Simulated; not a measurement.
System: EuMn2Bi2, space group I4/mmm.

```
Eu Mn Bi
1.0
    -2.20846    2.20846    6.93282
     2.20846   -2.20846    6.93282
     2.20846    2.20846   -6.93282
Eu Mn Bi
1 2 2
Direct
  0.00000 0.00000 0.00000
  0.75000 0.25000 0.50000
  0.25000 0.75000 0.50000
  0.62441 0.62441 0.00000
  0.37559 0.37559 0.00000
```

Computed with an electronic-structure code: PBE with U = 4.8 eV on Eu f; plane-wave spin-polarised DFT, collinear, default PAW files, self-consistent single point. Run with cutoff 420 eV, 12×12×12 k-mesh, Fermi-Dirac occupations, smearing width 0.1 eV, initial order ferro +++, supercell matrix ([1, 0, 0], [0, 1, 0], [0, 0, 1]), start orbitals atoms, starting moments 7 3.5 3.5 0 0 μB. The run is spin-polarised. Functional: PBE with U = 4.8 eV on Eu f. The 4f shell is half filled, so it carries no orbital moment to first order.

In doubt: warnings of the run leave room for a lower electronic state, so energies may not be the lowest and differences between runs may mislead.

**Question.** Give the site moment at this level of theory.

By Hund's rule a half-filled 4f shell holds seven parallel spins, so Eu carries about 7 μB. The site moments add up to 14.48 μB, near the cell's 14.99 μB; the rest lies between the atoms. Symmetry leaves 3 kinds of site among the 5 atoms, and equivalent atoms carry values of equal size. Of the site moment by atom, the largest in size is 7.03 μB, on Eu1.

Site moment by atom:

```csv
atom,site moment (μB)
Eu1,7.03
Mn2,3.79
Mn3,3.79
Bi4,-0.06
Bi5,-0.06
```

Cost of the run (SCF, PBE+U, spin-polarised, EuMn2Bi2, 5 atoms, k-mesh 12×12×12, cutoff 420 eV): 4 min of wall time on 2 threads of Arm Neoverse V2, shared host.

[Logs and program files are shortened in this print: banners, set-up blocks, solver, clock and traceback lines can be left out without a mark of their own.]

[Logs are printed without paths, hosts, clocks, repeated set-up lines and the standing remarks that a program may print on its own settings, such as how far it seeks lower states.]

[Hosts, paths, dates, database ids (printed as entryN), source tags and the programs' standing remarks are cut or masked in the printed files.]

[Where a cell is said to come from a database of computed structures, the database is the Materials Project.]
